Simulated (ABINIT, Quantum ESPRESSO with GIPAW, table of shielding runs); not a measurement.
# Li2O in space group Fm-3m: GIPAW and the converse approach side by side, part 2 of 2

How well do two plane-wave methods agree on the shieldings of Li2O in space group Fm-3m?

ABINIT 10.8.3 and Quantum ESPRESSO with GIPAW.

So far: Set-up; GIPAW: ground state; GIPAW: response.

## 4. Converse method: dipole on O1; PBE, zora 0, 22 Ha, 5×5×5 (4 shifts)

Level of this step: DFT, PBE, plane-wave PAW (JTH 2.0), scalar-relativistic datasets, non-relativistic dipole terms (zora 0), shielding from the orbital moment that a nuclear dipole induces (ABINIT).

A nuclear dipole of one atomic unit is put on one atom. The ground state with the dipole is followed by the k-derivatives of the wave functions, and the induced orbital moment, with its sign turned, is the shielding tensor applied to the dipole's direction; the site's symmetry gives the rest. The dipole breaks time reversal, so the whole zone is sampled. JTH 2.0 datasets hold the cores' Lamb term.

The input, run.abi:

```
ndtset 2
acell 3*1.0 Angstrom
rprim
  0.00000000 2.30500000 2.30500000
  2.30500000 0.00000000 2.30500000
  2.30500000 2.30500000 0.00000000
natom 3
ntypat 2
znucl 8 3
typat 1 2 2
xred
  0.00000000 0.00000000 0.00000000
  0.75000000 0.75000000 0.75000000
  0.25000000 0.25000000 0.25000000
pseudos "O_PBE_JTH.xml, Li_PBE_JTH.xml"
ecut 22
pawecutdg 44
pawovlp -1
kptopt 3
ngkpt 5 5 5
nshiftk 4
shiftk 0.5 0.5 0.5  0.5 0 0  0 0.5 0  0 0 0.5
nband 6
occopt 1
nsym 1
symmorphi 0
istwfk *1
chkprim 0
chksymbreak 0
chksymtnons 0
optforces 0
optstress 0
pawcpxocc 2
usexcnhat 0
paral_atom 0
paral_kgb 0
prtden 0
prteig 0
prtebands 0
prtgsr 0
natnd 1
iatnd 1
atndlist 1 0 0
tolvrs1 1d-14
nstep1 50
rfddk2 1
rfdir2 1 1 1
iscf2 -3
getwfk2 -1
orbmag2 2
tolwfr2 1d-18
nstep2 30
prtwf2 0
```

On the command line:

```
$ abinit run.abi > log
```

Numbers of over 12 decimals in the logs are rounded to 6 here.

The program printed:

```text
DATASET    1 : space group P1 (#  1); Bravais aP (primitive triclinic)
[...]
Values of the parameters that define the memory need for DATASET  1.
     intxc =       0    ionmov =       0      iscf =      17    lmnmax =       9
     lnmax =       5     mgfft =      27  mpssoang =       2    mqgrid =    3001
     natom =       3  nloc_mem =       2    nspden =       1   nspinor =       1
    nsppol =       1      nsym =       1    n1xccc =       1    ntypat =       2
    occopt =       1   xclevel =       2
       mpw =         830          nfft =       19683          nkpt =         500
 PAW method is used; the additional fine FFT grid is defined by:
   mgfftf=        40    nfftf =     64000
[...]
DATASET    2 : space group P1 (#  1); Bravais aP (primitive triclinic)
[...]
Values of the parameters that define the memory need for DATASET  2 (RF).
     intxc =       0      iscf =      -3    lmnmax =       9     lnmax =       5
     mgfft =      27  mpssoang =       2    mqgrid =    3001     natom =       3
  nloc_mem =       2    nspden =       1   nspinor =       1    nsppol =       1
      nsym =       1    n1xccc =       1    ntypat =       2    occopt =       1
   xclevel =       2
      nfft =       19683          nkpt =         500
[...]
acell      1.8897261259E+00  1.8897261259E+00  1.8897261259E+00 Bohr
              amu      1.59994000E+01  6.94100000E+00
         atndlist      1.0000000000E+00  0.0000000000E+00  0.0000000000E+00
[...]
ecut      2.20000000E+01 Hartree
           getwfk1          0
           getwfk2         -1
            iatnd        1    0    0
             iscf1         17
             iscf2         -3
              ixc     -101130
           jdtset        1    2
     [kpt list left out]
           kptopt           3
         kptrlatt        5   -5    5     -5    5    5     -5   -5    5
[...]
natnd           1
            natom           3
            nband           6
           ndtset           2
            ngfft          27      27      27
          ngfftdg          40      40      40
             nkpt         500
            nstep1         50
            nstep2         30
             nsym           1
           ntypat           2
        nucdipmom      1.0000000000E+00  0.0000000000E+00  0.0000000000E+00
[...]
occ      2.000000  2.000000  2.000000  2.000000  2.000000  2.000000
[...]
optforces           0
        optstress           0
           orbmag1          0
           orbmag2          2
        pawcpxocc           2
        pawecutdg      4.40000000E+01 Hartree
          pawovlp     -1.0000000000E+00
[...]
rfddk1          0
            rfddk2          1
            rprim      0.0000000000E+00  2.3050000000E+00  2.3050000000E+00
[...]
shiftk      5.00000000E-01  5.00000000E-01  5.00000000E-01
          spgroup           1
        symmorphi           0
           tolvrs1     1.00000000E-14
           tolvrs2     0.00000000E+00
           tolwfr1     0.00000000E+00
           tolwfr2     1.00000000E-18
            typat      1  2  2
        usexcnhat           0
           useylm           1
     [wtk list left out]
[...]
xred      0.0000000000E+00  0.0000000000E+00  0.0000000000E+00
[...]
znucl        8.00000    3.00000
[...]
dimensions: {natom: 3, nkpt: 500, mband: 6, nsppol: 1, nspinor: 1, nspden: 1, mpw: 830, }
cutoff_energies: {ecut:  22.0, pawecutdg:  44.0, }
electrons: {nelect:   1.20000000E+01, charge:   0.00000000E+00, occopt:   1.00000000E+00, tsmear:   1.00000000E-02, }
[...]
Unit cell volume ucvol=  1.6528726E+02 bohr^3
[...]
Coarse grid specifications (used for wave-functions):
[...]
Fine grid specifications (used for densities):
[...]
1.92457742E+02                                ecore*ucvol(ha*bohr**3)
[...]
solver: {iscf: 17, nstep: 50, nline: 4, wfoptalg: 10, }
tolerances: {tolvrs: 1.00E-14, }
[...]
ETOT  1  -31.190516321814    -3.119E+01 2.017E+00 1.499E+01
 ETOT  2  -31.319411577569    -1.289E-01 1.959E-01 4.906E+00
 ETOT  3  -31.317540678420     1.871E-03 9.916E-04 1.155E+00
 ETOT  4  -31.317547966048    -7.288E-06 1.430E-04 2.415E-01
 ETOT  5  -31.317338431601     2.095E-04 4.778E-05 1.691E-02
 ETOT  6  -31.317382628328    -4.420E-05 1.002E-06 5.112E-03
 ETOT  7  -31.317374790919     7.837E-06 1.106E-06 1.457E-04
 ETOT  8  -31.317374903455    -1.125E-07 4.604E-09 3.443E-06
 ETOT  9  -31.317374905870    -2.415E-09 6.678E-10 2.282E-06
 ETOT 10  -31.317374904444     1.426E-09 1.103E-10 1.284E-07
 ETOT 11  -31.317374904387     5.763E-11 4.816E-12 2.450E-08
 ETOT 12  -31.317374904377     9.948E-12 9.213E-13 4.999E-09
 ETOT 13  -31.317374904375     1.705E-12 5.076E-13 3.846E-11
 ETOT 14  -31.317374904375    -1.243E-13 8.137E-15 4.075E-12
 ETOT 15  -31.317374904375     1.066E-14 4.569E-15 3.580E-13
 ETOT 16  -31.317374904375    -7.105E-14 1.051E-16 3.324E-14
[...]
f-sum rule ratio=    7.6759071688E-01
 Expectation of eigenvalue derivatives (hartree) for nkpt= 500  k points:
  (in case of degenerate eigenvalues, averaged derivative)
 [levels by k-point left out]

 Nine components of 2nd-order total energy (hartree) are
 1,2,3: 0th-order hamiltonian combined with 1st-order wavefunctions
     kin0=   2.38236904E+01 eigvalue=   3.00918763E+00  local=  -1.09327468E+01  nclr dpl0=  -4.72056798E-08
 4,5,6: 1st-order hamiltonian combined with 1st and 0th-order wfs
     kin1=  -2.87489748E+01  Hartree=   0.00000000E+00     xc=   0.00000000E+00  nclr dpl1=  -5.23492413E-10
 7,8,9: eventually, occupation + non-local contributions
    edocc=   0.00000000E+00     enl0=   4.45909204E-01   enl1=  -4.34691172E+00
 10: eventually, PAW "on-site" Hxc contribution: epaw1=   0.00000000E+00
 1-10 gives the relaxation energy (to be shifted if some occ is /=2.0)
   erelax=  -1.67498461E+01
 11 Contribution from 1st-order change of wavefunctions overlap
 eovl1 =  -2.01902874E-01
  No Ewald or frozen-wf contrib.: the relaxation energy is the total one
 2DEtotal=   -0.1674984611E+02 Ha. Also 2DEtotal=   -0.455786532122E+03 eV
    (  non-var. 2DEtotal :   -1.6749846112E+01 Ha)
[...]
symkpt : not enough symmetry to change the number of k points.

 Initialisation of the first-order wave-functions :
  ireadwf=   0
[...]
solver: {iscf: -3, nstep: 30, nline: 4, wfoptalg: 10, }
tolerances: {tolwfr: 1.00E-18, }
[...]
At SCF step   11   max residual=  9.98E-19 < tolwfr=  1.00E-18 =>converged.
[...]
----iterations are completed or convergence reached----
[...]
f-sum rule ratio=    7.6759071688E-01
 Expectation of eigenvalue derivatives (hartree) for nkpt= 500  k points:
  (in case of degenerate eigenvalues, averaged derivative)
 [levels by k-point left out]

 Nine components of 2nd-order total energy (hartree) are
 1,2,3: 0th-order hamiltonian combined with 1st-order wavefunctions
     kin0=   2.38236904E+01 eigvalue=   3.00918763E+00  local=  -1.09327468E+01  nclr dpl0=  -4.72056798E-08
 4,5,6: 1st-order hamiltonian combined with 1st and 0th-order wfs
     kin1=  -2.87489748E+01  Hartree=   0.00000000E+00     xc=   0.00000000E+00  nclr dpl1=  -5.23492395E-10
 7,8,9: eventually, occupation + non-local contributions
    edocc=   0.00000000E+00     enl0=   4.45909204E-01   enl1=  -4.34691172E+00
 10: eventually, PAW "on-site" Hxc contribution: epaw1=   0.00000000E+00
 1-10 gives the relaxation energy (to be shifted if some occ is /=2.0)
   erelax=  -1.67498461E+01
 11 Contribution from 1st-order change of wavefunctions overlap
 eovl1 =  -2.01902874E-01
  No Ewald or frozen-wf contrib.: the relaxation energy is the total one
 2DEtotal=   -0.1674984611E+02 Ha. Also 2DEtotal=   -0.455786532119E+03 eV
    (  non-var. 2DEtotal :   -1.6749846112E+01 Ha)
[...]
symkpt : not enough symmetry to change the number of k points.

 Initialisation of the first-order wave-functions :
  ireadwf=   0
[...]
solver: {iscf: -3, nstep: 30, nline: 4, wfoptalg: 10, }
tolerances: {tolwfr: 1.00E-18, }
[...]
ETOT  2  -16.749795632998     -1.779E-02 7.182E-04 0.000E+00
 ETOT  3  -16.749845777882     -5.014E-05 5.666E-06 0.000E+00
 ETOT  4  -16.749846108687     -3.308E-07 8.410E-08 0.000E+00
 ETOT  5  -16.749846111875     -3.188E-09 7.679E-10 0.000E+00
 ETOT  6  -16.749846111912     -3.736E-11 1.518E-11 0.000E+00
 ETOT  7  -16.749846111913     -5.365E-13 2.885E-13 0.000E+00
 ETOT  8  -16.749846111913     -4.263E-14 6.202E-15 0.000E+00
 ETOT  9  -16.749846111913     -1.066E-14 9.141E-17 0.000E+00
 ETOT 10  -16.749846111913      1.776E-14 1.779E-18 0.000E+00
 ETOT 11  -16.749846111913     -3.553E-15 9.977E-19 0.000E+00

 At SCF step   11   max residual=  9.98E-19 < tolwfr=  1.00E-18 =>converged.
[...]
----iterations are completed or convergence reached----
[...]
f-sum rule ratio=    7.6759071686E-01
 Expectation of eigenvalue derivatives (hartree) for nkpt= 500  k points:
  (in case of degenerate eigenvalues, averaged derivative)
 [levels by k-point left out]

 Nine components of 2nd-order total energy (hartree) are
 1,2,3: 0th-order hamiltonian combined with 1st-order wavefunctions
     kin0=   2.38236904E+01 eigvalue=   3.00918763E+00  local=  -1.09327468E+01  nclr dpl0=  -4.72056798E-08
 4,5,6: 1st-order hamiltonian combined with 1st and 0th-order wfs
     kin1=  -2.87489748E+01  Hartree=   0.00000000E+00     xc=   0.00000000E+00  nclr dpl1=  -5.23492354E-10
 7,8,9: eventually, occupation + non-local contributions
    edocc=   0.00000000E+00     enl0=   4.45909204E-01   enl1=  -4.34691172E+00
 10: eventually, PAW "on-site" Hxc contribution: epaw1=   0.00000000E+00
 1-10 gives the relaxation energy (to be shifted if some occ is /=2.0)
   erelax=  -1.67498461E+01
 11 Contribution from 1st-order change of wavefunctions overlap
 eovl1 =  -2.01902874E-01
  No Ewald or frozen-wf contrib.: the relaxation energy is the total one
 2DEtotal=   -0.1674984611E+02 Ha. Also 2DEtotal=   -0.455786532112E+03 eV
    (  non-var. 2DEtotal :   -1.6749846111E+01 Ha)
[...]
Orbital magnetic moment computed with DFPT derivative wavefunctions

 Orbital magnetic moment, Cartesian directions :
 -2.05376158E-04 -2.82693178E-11 -1.91722225E-10

 Chern vector, Cartesian directions :
 -1.20610454E-08  1.91537941E-13 -4.16997532E-13

 Orbital magnetic moment, term-by-term breakdown :
     rho(1) CC :  -1.55116065E-04  2.12265795E-11 -5.76681558E-11
    rho(1) VV1 :  -1.09933195E-04 -6.41917746E-15 -1.35428546E-13
    rho(1) VV2 :   3.81191982E-06  8.07993945E-13 -5.19097638E-13
     rho(0) NL :   1.07244204E-04 -1.11039741E-11  6.98688399E-12
   <L_R> terms :   2.45777782E-04 -3.91942108E-11 -1.40386373E-10
 <A0.An> terms :  -2.60849547E-05  7.12923112E-16 -5.49144413E-17
    Lamb terms :  -2.71075848E-04  0.00000000E+00  0.00000000E+00
 Chern vector, term-by-term breakdown :
  Ch CC :  -1.18402155E-06  2.03003577E-13 -4.62181244E-13
 Ch vv1 :   1.17196051E-06 -1.14656347E-14  4.51837120E-14
 Ch vv2 :   1.27054942E-21 -9.95258739E-22  2.50411956E-22
[...]
---- first-order wavefunction calculations are completed ----

 respfn : d/dk was computed, but no 2DTE, so no DDB output.

== END DATASET(S) ==

[key lines of the parts left out:]
Total energy DC (eV): -2.46071149114402E+03
```

Along the dipole the shielding is 205.4 ppm. The Chern vector, which should vanish, has length 1.2e-08.

## 5. Converse method: dipole on O1; PBE, zora 0, 22 Ha, 4×4×4 (4 shifts)

Against the first converse run the mesh is changed, to see how fast the orbital moment converges.

Edit run.abi of step 4 so:

```diff
@@ -19,3 +19,3 @@
 kptopt 3
-ngkpt 5 5 5
+ngkpt 4 4 4
 nshiftk 4
```

On the command line:

```
$ abinit run.abi > log
```

The program printed:

```text
[... set-up and SCF cycles left out ...]

 Orbital magnetic moment computed with DFPT derivative wavefunctions

 Orbital magnetic moment, Cartesian directions :
 -2.05657297E-04  1.84386144E-10  1.60437531E-10

 Chern vector, Cartesian directions :
 -3.21024238E-08  2.58919724E-12  2.31042808E-12

 Orbital magnetic moment, term-by-term breakdown :
     rho(1) CC :  -1.55581481E-04  1.69727674E-10  1.38544594E-10
    rho(1) VV1 :  -1.09753548E-04 -7.05823185E-13  2.41630276E-13
    rho(1) VV2 :   3.81206043E-06  1.49335794E-12 -1.35890956E-12
     rho(0) NL :   1.07245929E-04  1.12545620E-11 -5.88058358E-13
   <L_R> terms :   2.45780550E-04  2.61504643E-12  2.35954377E-11
 <A0.An> terms :  -2.60849586E-05  1.32687960E-15  2.83724201E-15
    Lamb terms :  -2.71075848E-04  0.00000000E+00  0.00000000E+00
 Chern vector, term-by-term breakdown :
  Ch CC :  -1.20431037E-06  1.63411490E-12  1.80674687E-12
 Ch vv1 :   1.17220795E-06  9.55082340E-13  5.03681215E-13
 Ch vv2 :   8.47032947E-22 -1.30151332E-21 -7.03189503E-21
[...]
---- first-order wavefunction calculations are completed ----

 respfn : d/dk was computed, but no 2DTE, so no DDB output.

== END DATASET(S) ==
```

Along the dipole the shielding is 205.7 ppm. The Chern vector, which should vanish, has length 3.2e-08.

## 6. Converse method: dipole on O1; PBE, zora 0, 22 Ha, 3×3×3 (4 shifts)

Against the first converse run the mesh is changed, to see how fast the orbital moment converges.

Edit run.abi of step 5 so:

```diff
@@ -19,3 +19,3 @@
 kptopt 3
-ngkpt 4 4 4
+ngkpt 3 3 3
 nshiftk 4
```

On the command line:

```
$ abinit run.abi > log
```

The program printed:

```text
[... set-up and SCF cycles left out ...]

 Orbital magnetic moment computed with DFPT derivative wavefunctions

 Orbital magnetic moment, Cartesian directions :
 -2.08689984E-04 -3.97782557E-11  4.85450785E-10

 Chern vector, Cartesian directions :
 -2.29625105E-07 -1.44472601E-12  7.62545109E-13

 Orbital magnetic moment, term-by-term breakdown :
     rho(1) CC :  -1.59031140E-04  6.16637976E-11  1.49185016E-11
    rho(1) VV1 :  -1.09374520E-04 -5.58999815E-13 -1.96571022E-13
    rho(1) VV2 :   3.81274128E-06  3.61654128E-12 -8.18476854E-13
     rho(0) NL :   1.07250249E-04 -7.42182571E-11  3.78119750E-10
   <L_R> terms :   2.45813396E-04 -3.02777525E-11  9.34298189E-11
 <A0.An> terms :  -2.60848617E-05 -3.58528198E-15 -2.23767146E-15
    Lamb terms :  -2.71075848E-04  0.00000000E+00  0.00000000E+00
 Chern vector, term-by-term breakdown :
  Ch CC :  -1.40398428E-06 -1.54054630E-12  7.77655246E-13
 Ch vv1 :   1.17435918E-06  9.58202814E-14 -1.51101332E-14
 Ch vv2 :   1.27054942E-21  3.99364749E-21 -4.15335170E-21
[...]
---- first-order wavefunction calculations are completed ----

 respfn : d/dk was computed, but no 2DTE, so no DDB output.

== END DATASET(S) ==
```

Along the dipole the shielding is 208.7 ppm. The Chern vector, which should vanish, has length 2.3e-07.

## 7. Cost against result

The runs with the dipole on the other atom differ from those above in iatnd alone.

```csv
level,dipole on,shielding along it (ppm),Chern vector
"PBE, zora 0, 22 Ha, 5×5×5 (4 shifts)",O1,205.4,1.2e-08
"PBE, zora 0, 22 Ha, 5×5×5 (4 shifts)",Li2,78.1,1.9e-09
"PBE, zora 0, 22 Ha, 4×4×4 (4 shifts)",O1,205.7,3.2e-08
"PBE, zora 0, 22 Ha, 4×4×4 (4 shifts)",Li2,78.1,2.1e-09
"PBE, zora 0, 22 Ha, 3×3×3 (4 shifts)",O1,208.7,2.3e-07
"PBE, zora 0, 22 Ha, 3×3×3 (4 shifts)",Li2,78.1,4.5e-09
```

Isotropic shieldings in ppm, all without the macroscopic shape term. Core time is summed over the runs of a row, on shared hosts.

```csv
method,functional,relativity,cutoff,mesh,core time,σ O1,σ Li2
GIPAW,PBE,scalar,55 Ry,10×10×10,4.5 min,204.6,77.6
converse,PBE,zora 0,22 Ha,"5×5×5, 4 shifts",-,205.4,78.1
converse,PBE,zora 0,22 Ha,"4×4×4, 4 shifts",-,205.7,78.1
converse (the coarsest setting),PBE,zora 0,22 Ha,"3×3×3, 4 shifts",-,208.7,78.1
```

## 8. What came out

```yaml
sigma_iso_of_17o_o1_gipaw: 204.6 ppm
sigma_iso_of_17o_o1_converse_zora_0: 205.4 ppm
sigma_iso_of_7li_li2_gipaw: 77.6 ppm
sigma_iso_of_7li_li2_converse_zora_0: 78.1 ppm
```

What this shows: Without spin-orbit coupling the converse values lie +0.8 ppm (O1) and +0.5 ppm (Li2) from GIPAW's. From mesh 4×4×4, 4 shifts to 5×5×5, 4 shifts the converse values move by -0.3 ppm (O1) and +0.0 ppm (Li2). GIPAW's log counts at most 1 level as not converged, no more than its empty bands; which ones isn't printed. This build of gipaw.x prints that it isn't audited and that its numbers are no references by themselves. GIPAW's mesh and the cutoffs were not varied. Atoms are fixed at the given structure, with no thermal motion. The shape term of a sphere, left out, would add about 6 ppm to every shielding, by GIPAW's valence susceptibility.

[Banner, clock, file and dataset-listing lines were taken out of the logs.]

[Logs are printed without paths, hosts, clocks, repeated set-up lines and the standing remarks that a program may print on its own settings, such as how far it seeks lower states.]

[Hosts, paths, dates, database ids (printed as entryN), source tags and the programs' standing remarks are cut or masked in the printed files.]

[This study's Quantum ESPRESSO runs used a patched development version (8.0dev).]
